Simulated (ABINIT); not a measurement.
## Beyond one shot: SiC (Moissanite)

Wanted: G0W0 and self-consistent gaps of SiC (Moissanite), with the cost of the cycles.

Program: ABINIT 10.8.3. Level of theory: LDA and many-body steps on it, plane waves. Results are calculated unless marked as measured.

**What was measured.**

- Gap 3.33 eV: band gap at cryogenic temperature; bulk crystal (literature value) (quoted in “Silicon carbide diodes for neutron detection”, 2020, arxiv:2009.14696).

## (1) The structure

It takes space group P6_3mc (No. 186, hexagonal). The conventional cell has a = 3.076 Å, b = 3.076 Å, c = 5.048 Å, α = 90.00°, β = 90.00°, γ = 120.00°. Si has 4 C at 1.87 to 1.94 Å nearest. C has 4 Si at 1.87 to 1.94 Å nearest. Farther neighbours are not listed.

The cell and positions come from the Crystallography Open Database and are kept as given unless a step says otherwise.

## (2) Empty states on the mesh, 3×3×2 mesh, 43 bands

This step: ABINIT 10.8.3; DFT, LDA, plane waves, norm-conserving pseudopotentials.

The sums over transitions need many empty states on a uniform mesh; this step solves for them.

Contents of run.abi:

```
acell 3*1.0 Angstrom
rprim 
  3.075999999976 0.000000000005 0.000000000000
  -1.537999999993 2.663894142018 0.000000000000
  0.000000000000 0.000000000000 5.048000000000
ntypat 2
znucl 14 6
natom 4
typat 1 1 2 2
xred 
  0.333333333333 0.666666666667 0.000000000000
  0.666666666667 0.333333333333 0.500000000000
  0.333333333333 0.666666666667 0.385000000000
  0.666666666667 0.333333333333 0.885000000000
pp_dirpath "pseudos"
pseudos "Si.upf, C.upf"
ecut 37
ngkpt 3 3 2
nshiftk 1
shiftk 0 0 0
kptopt 1
chksymbreak 0
iscf -2
irdden 1
istwfk *1
nband 43
nbdbuf 4
tolwfr 1e-09
nstep 60
prtvol 0
indata_prefix "in"
outdata_prefix "out"
tmpdata_prefix "tmp"
```

The run is started by

```
OMP_NUM_THREADS=1 mpirun -n 4 abinit run.abi > log
```

Numbers of over 12 decimals in the logs are rounded to 6 here.

What it wrote:

```text
.Version 10.8.3 of ABINIT. v10.8.2 released Aug 2026.

 Symmetries : space group P6_3 m c (#186); Bravais hP (primitive hexag.)
[... echo of the input left out ...]
== DATASET  1 ==================================================================
-   mpi_nproc: 4, omp_nthreads: 1 (-1 if OMP is not activated)

--- !DatasetInfo
iteration_state: {dtset: 1, }
dimensions: {natom: 4, nkpt: 6, mband: 43, nsppol: 1, nspinor: 1, nspden: 1, mpw: 3018, }
cutoff_energies: {ecut:  37.0, pawecutdg:  -1.0, }
[...]
1.01266    1.01652    1.19268    1.19268    1.26544    1.29772    1.29772    1.37322
   1.41065    1.41065    1.47104    1.56373    1.56373    1.56549    1.62707    1.63792
   1.63792    1.66116    1.81661
 prteigrs : prtvol=0 or 1, do not print more k-points.

== END DATASET(S) ==============================================================
================================================================================

 -outvars: echo values of variables after computation  --------
            nband          43
             nkpt           6
          spgroup         186
 [... the other variables as echoed above ...]

 Calculation completed.
```

Run time: 4.7 s. Hardware: 4 MPI ranks of Arm Neoverse V2, shared host; peak memory 0.27 GiB.

Numbers from this step:

```yaml
gap: 2.222 eV
k_of_the_valence_top: 0, 0, 0
k_of_the_conduction_bottom: 0.3333, 0.3333, 0
least_direct_gap: 4.311 eV
k_points_computed: 6
lowest_point_of_the_top_converged_band_above_the_valence_top: 34.39 eV
```

On this mesh the gap is 2.222 eV.

The density comes from a self-consistent run that is not shown.

## (3) Screening, 3×3×2 mesh, 39 bands, screening to 108.8 eV

The RPA dielectric matrix is built and inverted for each q.

This step: RPA screening on LDA, plane waves, norm-conserving pseudopotentials.

Edit run.abi of step 2 so:

```diff
@@ -22,10 +22,11 @@
 chksymbreak 0
-iscf -2
-irdden 1
 istwfk *1
-nband 43
-nbdbuf 4
-tolwfr 1e-09
-nstep 60
-prtvol 0
+occopt 1
+irdwfk 1
+optdriver 3
+nband 39
+ecuteps 4
+inclvkb 2
+awtr 1
+symchi 1
 indata_prefix "in"
```

What it wrote:

```text
.Version 10.8.3 of ABINIT. v10.8.2 released Aug 2026.

 Symmetries : space group P6_3 m c (#186); Bravais hP (primitive hexag.)
[... echo of the input left out ...]
== DATASET  1 ==================================================================
-   mpi_nproc: 4, omp_nthreads: 1 (-1 if OMP is not activated)

--- !DatasetInfo
iteration_state: {dtset: 1, }
dimensions: {natom: 4, nkpt: 6, mband: 39, nsppol: 1, nspinor: 1, nspden: 1, mpw: 3018, }
cutoff_energies: {ecut:  37.0, pawecutdg:  -1.0, }
electrons: {nelect:   1.60000000E+01, charge:   0.00000000E+00, occopt:   1.00000000E+00, tsmear:   1.00000000E-02, }

 SCREENING: Calculation of the susceptibility and dielectric matrices

 Based on a program developped by R.W. Godby, V. Olevano, G. Onida, and L. Reining.
 Incorporated in ABINIT by V. Olevano, G.-M. Rignanese, and M. Torrent.
.Using double precision arithmetic ; gwpc =  8

[... cell and pseudopotentials left out ...]
--------------------------------------------------------------------------------

 ==== K-mesh for the wavefunctions ====
 Number of points in the irreducible wedge :     6
[... list of points left out ...]
 Together with 12 symmetry operations and time-reversal symmetry
 yields    18 points in the full Brillouin Zone.

 ==== Q-mesh for the screening function ====
 Number of points in the irreducible wedge :     6
[... list of points left out ...]
 Together with 12 symmetry operations and time-reversal symmetry
 yields    18 points in the full Brillouin Zone.

 setmesh: FFT mesh size selected  =    20x   20x   36
          total number of points  =        14400

 vcoul_init : cutoff-mode = AUXILIARY_FUNCTION
 q-points for optical limit:   1
     1)      0.000010    0.000020    0.000030

- screening: taking advantage of time-reversal symmetry
- Maximum band index for partially occupied states nbvw = 8
- Remaining bands to be divided among processors   nbcw = 31
- Number of bands treated by each node ~7

 Number of electrons calculated from density =   16.0000; Expected =   16.0000
 average of density, n =  0.057319
 r_s =    1.6089
 omega_plasma =   23.0944 [eV]

 calculating chi0 at frequencies [eV] :
  1    0.000000E+00    0.000000E+00
  2    0.000000E+00    2.309436E+01

--------------------------------------------------------------------------------
  q-point number  1        q = ( 0.000000, 0.000000, 0.000000) [r.l.u.]
--------------------------------------------------------------------------------
[... chi0 elements left out ...]
 For q-point:  0.000010 0.000020 0.000030
  dielectric constant =   8.7893
  dielectric constant without local fields =   9.6162

  Average fulfillment of the sum rule on Im[epsilon] for q-point    1 :     55.37  [%]
[... wings left out ...]
  q-point number  2        q = ( 0.333333, 0.000000, 0.000000) [r.l.u.]
--------------------------------------------------------------------------------
[... chi0 elements left out ...]
  Average fulfillment of the sum rule on Im[epsilon] for q-point    2 :     66.48  [%]

 [... 4 further q-points ...]
```

Elapsed: 2.9 s, on 4 MPI ranks; peak memory 0.11 GiB.

Numbers from this step:

| Quantity | Value |
| --- | --- |
| ε∞ with local fields, on this mesh, along the program's q direction | 8.789 |
| the same without local fields | 9.616 |
| plasma frequency | 23.09 eV |
| plane waves in the screening matrix | 111 |

Local fields lower ε∞ by 9 %. On a Γ-centred mesh this coarse the value itself is usually too large, while a short band sum pulls it down.

## (4) G0W0

The self-energy is evaluated for the states that the input lists, and the levels follow from it, in one-shot runs by the linearised quasiparticle equation.

This step: G0W0 on LDA, plane waves, norm-conserving pseudopotentials.

Edit run.abi of step 3 so:

```diff
@@ -25,8 +25,19 @@
 irdwfk 1
-optdriver 3
+optdriver 4
 nband 39
+gwcalctyp 0
+ecutsigx 37
+symsigma 1
+nkptgw 3
+kptgw 
+  0.0000000000 0.0000000000 0.0000000000
+  0.3333333333 0.3333333333 0.0000000000
+  0.3333333333 0.0000000000 0.0000000000
+bdgw 
+  6 10
+  7 10
+  7 10
 ecuteps 4
-inclvkb 2
-awtr 1
-symchi 1
+irdscr 1
+ppmodel 1
 indata_prefix "in"
```

What it wrote:

```text
.Version 10.8.3 of ABINIT. v10.8.2 released Aug 2026.

 Symmetries : space group P6_3 m c (#186); Bravais hP (primitive hexag.)
[... echo of the input left out ...]
== DATASET  1 ==================================================================
-   mpi_nproc: 4, omp_nthreads: 1 (-1 if OMP is not activated)

--- !DatasetInfo
iteration_state: {dtset: 1, }
dimensions: {natom: 4, nkpt: 6, mband: 39, nsppol: 1, nspinor: 1, nspden: 1, mpw: 3018, }
cutoff_energies: {ecut:  37.0, pawecutdg:  -1.0, }
electrons: {nelect:   1.60000000E+01, charge:   0.00000000E+00, occopt:   1.00000000E+00, tsmear:   1.00000000E-02, }

 SIGMA: Calculation of the GW corrections

 Based on a program developped by R.W. Godby, V. Olevano, G. Onida, and L. Reining.
 Incorporated in ABINIT by V. Olevano, G.-M. Rignanese, and M. Torrent.
.Using double precision arithmetic ; gwpc =  8

[... cell and pseudopotentials left out ...]
--------------------------------------------------------------------------------

 ==== K-mesh for the wavefunctions ====
 Number of points in the irreducible wedge :     6
[... list of points left out ...]
 Together with 12 symmetry operations and time-reversal symmetry
 yields    18 points in the full Brillouin Zone.

 ==== Q-mesh for screening function ====
 Number of points in the irreducible wedge :     6
[... list of points left out ...]
 Together with 12 symmetry operations and time-reversal symmetry
 yields    18 points in the full Brillouin Zone.

 vcoul_init : cutoff-mode = AUXILIARY_FUNCTION
 q-points for optical limit:   1
     1)      0.000010    0.000020    0.000030
 setmesh: FFT mesh size selected  =    27x   27x   54
          total number of points  =        39366

 Number of electrons calculated from density =   16.0000; Expected =   16.0000
 average of density, n =  0.057319
 r_s =    1.6089
 omega_plasma =   23.0944 [eV]

 === KS Band Gaps ===
  >>>> For spin  1
   Minimum direct gap =   4.3111 [eV], located at k-point      :   0.3333  0.0000  0.0000
   Fundamental gap    =   2.2220 [eV], Top of valence bands at :   0.0000  0.0000  0.0000
                                       Bottom of conduction at :   0.3333  0.3333  0.0000
 SIGMA fundamental parameters:
 PLASMON POLE MODEL  1
 number of plane-waves for SigmaX                 2997
 number of plane-waves for SigmaC and W            111
 number of plane-waves for wavefunctions          2997
 number of bands                                    39
 number of independent spin polarizations            1
 number of spinorial components                      1
 number of k-points in IBZ                           6
 number of q-points in IBZ                           6
 number of symmetry operations                      12
 number of k-points in BZ                           18
 number of q-points in BZ                           18
 number of frequencies for dSigma/dE                 9
 frequency step for dSigma/dE [eV]                0.25
 number of omega for Sigma on real axis              0
 max omega for Sigma on real axis  [eV]           0.00
 zcut for avoiding poles [eV]                     0.10

 EPSILON^-1 parameters (SCR file):
 dimension of the eps^-1 matrix on file            111
 dimension of the eps^-1 matrix used               111
 number of plane-waves for wavefunctions          2997
 number of bands                                    39
 number of q-points in IBZ                           6
 number of frequencies                               2
 number of real frequencies                          1
 number of imag frequencies                          1

 matrix elements of self-energy operator (all in [eV])

 Perturbative Calculation

--- !SelfEnergy_ee
iteration_state: {dtset: 1, }
kpoint     : [   0.000,    0.000,    0.000, ]
spin       : 1
KS_gap     :    4.582
QP_gap     :    5.343
Delta_QP_KS:    0.761
data: !SigmaeeData |
     Band     E0 <VxcDFT>   SigX SigC(E0)      Z dSigC/dE  Sig(E)    E-E0       E
        6   7.133 -14.990 -17.767   3.064   0.800  -0.250 -14.760   0.229   7.362
        7   7.133 -14.990 -17.767   3.064   0.800  -0.250 -14.760   0.229   7.362
        8   7.406 -14.790 -16.951   2.583   0.802  -0.247 -14.452   0.338   7.744
        9  11.988 -12.231  -6.614  -4.259   0.810  -0.234 -11.131   1.099  13.088
       10  13.440 -12.726  -6.990  -4.444   0.801  -0.248 -11.691   1.035  14.475

--- !SelfEnergy_ee
iteration_state: {dtset: 1, }
kpoint     : [   0.333,    0.333,    0.000, ]
spin       : 1
KS_gap     :    6.273
QP_gap     :    7.310
Delta_QP_KS:    1.037
data: !SigmaeeData |
     Band     E0 <VxcDFT>   SigX SigC(E0)      Z dSigC/dE  Sig(E)    E-E0       E
        7   3.355 -12.968 -16.502   3.364   0.796  -0.256 -13.104  -0.136   3.219
[...]
--- !SelfEnergy_ee
iteration_state: {dtset: 1, }
kpoint     : [   0.333,    0.000,    0.000, ]
spin       : 1
KS_gap     :    4.311
QP_gap     :    5.240
Delta_QP_KS:    0.929
data: !SigmaeeData |
     Band     E0 <VxcDFT>   SigX SigC(E0)      Z dSigC/dE  Sig(E)    E-E0       E
[...]
8   6.203 -14.579 -17.688   3.204   0.797  -0.254 -14.503   0.076   6.278
        9  10.514 -10.835  -5.676  -3.940   0.824  -0.213  -9.831   1.005  11.518
       10  12.172 -11.492  -6.132  -3.962   0.817  -0.223 -10.349   1.143  13.315

== END DATASET(S) ==============================================================
================================================================================

 -outvars: echo values of variables after computation  --------
           etotal      0.0000000000E+00
            nband          39
             nkpt           6
          spgroup         186
 [... the other variables as echoed above ...]

 Calculation completed.
```

The job ended after 2.6 s (4 MPI ranks; peak memory 0.1 GiB; 10 s of CPU time).

Numbers from this step:

| Property | Result |
| --- | --- |
| G0W0 gap on the points computed | 2.785 eV |
| starting gap on the mesh | 2.222 eV |
| k of the valence top | 0, 0, 0 |
| k of the conduction bottom | 0.3333, 0.3333, 0 |
| Z at the valence top | 0.802 |
| Z at the conduction bottom | 0.831 |
| least direct G0W0 gap on the computed points | 5.240 eV |

The gap on the mesh goes from 2.22 eV to 2.79 eV, a correction of +0.56 eV.

## (5) QSGW, cycle 1

This step: QSGW on LDA, plane waves, norm-conserving pseudopotentials.

Edit run.abi of step 4 so:

```diff
@@ -27,14 +27,20 @@
 nband 39
-gwcalctyp 0
+gwcalctyp 28
 ecutsigx 37
-symsigma 1
-nkptgw 3
+symsigma 0
+nkptgw 6
 kptgw 
   0.0000000000 0.0000000000 0.0000000000
+  0.3333333333 0.0000000000 0.0000000000
   0.3333333333 0.3333333333 0.0000000000
-  0.3333333333 0.0000000000 0.0000000000
+  0.0000000000 0.0000000000 0.5000000000
+  0.3333333333 0.0000000000 0.5000000000
+  0.3333333333 0.3333333333 0.5000000000
 bdgw 
-  6 10
-  7 10
-  7 10
+  1 16
+  1 16
+  1 16
+  1 16
+  1 16
+  1 16
 ecuteps 4
@@ -42,2 +48,3 @@
 ppmodel 1
+rhoqpmix 0.3
 indata_prefix "in"
```

What it wrote:

```text
.Version 10.8.3 of ABINIT. v10.8.2 released Aug 2026.

 Symmetries : space group P6_3 m c (#186); Bravais hP (primitive hexag.)
[... echo of the input left out ...]
== DATASET  1 ==================================================================
-   mpi_nproc: 4, omp_nthreads: 1 (-1 if OMP is not activated)

--- !DatasetInfo
iteration_state: {dtset: 1, }
dimensions: {natom: 4, nkpt: 6, mband: 39, nsppol: 1, nspinor: 1, nspden: 1, mpw: 3018, }
cutoff_energies: {ecut:  37.0, pawecutdg:  -1.0, }
electrons: {nelect:   1.60000000E+01, charge:   0.00000000E+00, occopt:   1.00000000E+00, tsmear:   1.00000000E-02, }

 SIGMA: Calculation of the GW corrections

 Based on a program developped by R.W. Godby, V. Olevano, G. Onida, and L. Reining.
 Incorporated in ABINIT by V. Olevano, G.-M. Rignanese, and M. Torrent.
.Using double precision arithmetic ; gwpc =  8

[... cell and pseudopotentials left out ...]
--------------------------------------------------------------------------------

 ==== K-mesh for the wavefunctions ====
 Number of points in the irreducible wedge :     6
[... list of points left out ...]
 Together with 12 symmetry operations and time-reversal symmetry
 yields    18 points in the full Brillouin Zone.

 ==== Q-mesh for screening function ====
 Number of points in the irreducible wedge :     6
[... list of points left out ...]
 Together with 12 symmetry operations and time-reversal symmetry
 yields    18 points in the full Brillouin Zone.

 vcoul_init : cutoff-mode = AUXILIARY_FUNCTION
 q-points for optical limit:   1
     1)      0.000010    0.000020    0.000030
 setmesh: FFT mesh size selected  =    27x   27x   54
          total number of points  =        39366

 Number of electrons calculated from density =   16.0000; Expected =   16.0000
[...]
data: !SigmaeeData |
     Band     E_DFT   <VxcDFT>   E(N-1)  <Hhartree>   SigX  SigC[E(N-1)]    Z     dSigC/dE  Sig[E(N)]  DeltaE  E(N)_pert E(N)_diago
[...]
--- !SelfEnergy_ee
iteration_state: {dtset: 1, }
kpoint     : [   0.333,    0.333,    0.500, ]
spin       : 1
KS_gap     :    6.526
QP_gap     :    7.744
Delta_QP_KS:    1.218
data: !SigmaeeData |
     Band     E_DFT   <VxcDFT>   E(N-1)  <Hhartree>   SigX  SigC[E(N-1)]    Z     dSigC/dE  Sig[E(N)]  DeltaE  E(N)_pert E(N)_diago
[...]
15    18.723   -11.275    18.723    29.998    -4.862    -4.663     1.000     0.000    -9.525     1.751    20.473    20.464
       16    18.723   -11.275    18.723    29.998    -4.862    -4.667     1.000     0.000    -9.529     1.746    20.469    20.488

 New Fermi energy :        3.405874E-01 Ha ,    9.267856E+00 eV
 New Exchange energy :    -5.378479E+00 Ha ,   -1.463559E+02 eV

 === QP Band Gaps ===
  >>>> For spin  1
   Minimum direct gap =   5.4370 [eV], located at k-point      :   0.3333  0.0000  0.0000
   Fundamental gap    =   2.8917 [eV], Top of valence bands at :   0.0000  0.0000  0.0000
                                       Bottom of conduction at :   0.3333  0.3333  0.0000

 writing QP data on file : out_QPS

 Convergence of QP corrections
 >>>>> For spin  1 <<<<<
.  kptgw no:  1; Maximum DeltaE = (   2.054  -0.003) for band index: 16
.  kptgw no:  2; Maximum DeltaE = (   1.935   0.001) for band index: 15
.  kptgw no:  3; Maximum DeltaE = (   2.061  -0.008) for band index: 14
.  kptgw no:  4; Maximum DeltaE = (   1.773  -0.001) for band index: 15
.  kptgw no:  5; Maximum DeltaE = (   2.006  -0.001) for band index: 15
.  kptgw no:  6; Maximum DeltaE = (   1.980  -0.001) for band index: 14

== END DATASET(S) ==============================================================
================================================================================

 -outvars: echo values of variables after computation  --------
           etotal      0.0000000000E+00
            nband          39
             nkpt           6
          spgroup         186
 [... the other variables as echoed above ...]

 Calculation completed.
```

Elapsed: 8.2 s, on 4 MPI ranks; peak memory 0.63 GiB; 33 s of CPU time.

This step gave:

| Item | Value |
| --- | --- |
| quasiparticle gap on the mesh | 2.892 eV |
| gap of the density functional on the mesh | 2.222 eV |
| k of the valence top | 0, 0, 0 |
| k of the conduction bottom | 0.3333, 0.3333, 0 |
| Z at the valence top | 1 |
| Z at the conduction bottom | 1 |
| least direct quasiparticle gap on the computed points | 5.437 eV |

Against G0W0 in ABINIT (3×3×2 mesh, 39 bands, screening to 108.8 eV, Godby-Needs plasmon pole), the gap moves by +0.107 eV.

[end of part 1 of 3]

[Paths, hosts, dates, memory and timing lines, banners, echoed tables and standing remarks are left out of the program output.]

[Logs are printed without paths, hosts, clocks, repeated set-up lines and the standing remarks that a program may print on its own settings, such as how far it seeks lower states.]

[Runs of the session that timed out or met a known fault of the program may be left out.]

[Hosts, paths, dates, database ids (printed as entryN), source tags and the programs' standing remarks are cut or masked in the printed files.]

[G0W0 gaps are taken among the corrected bands and points alone; a level outside them can change the order at an edge.]

[Where the unnamed code stands beside ABINIT at settings called matched, ABINIT's density can come from a denser mesh and the files from another edition; pairs whose starting gaps differed by over 0.03 eV were left out, so agreement reads better than it is.]
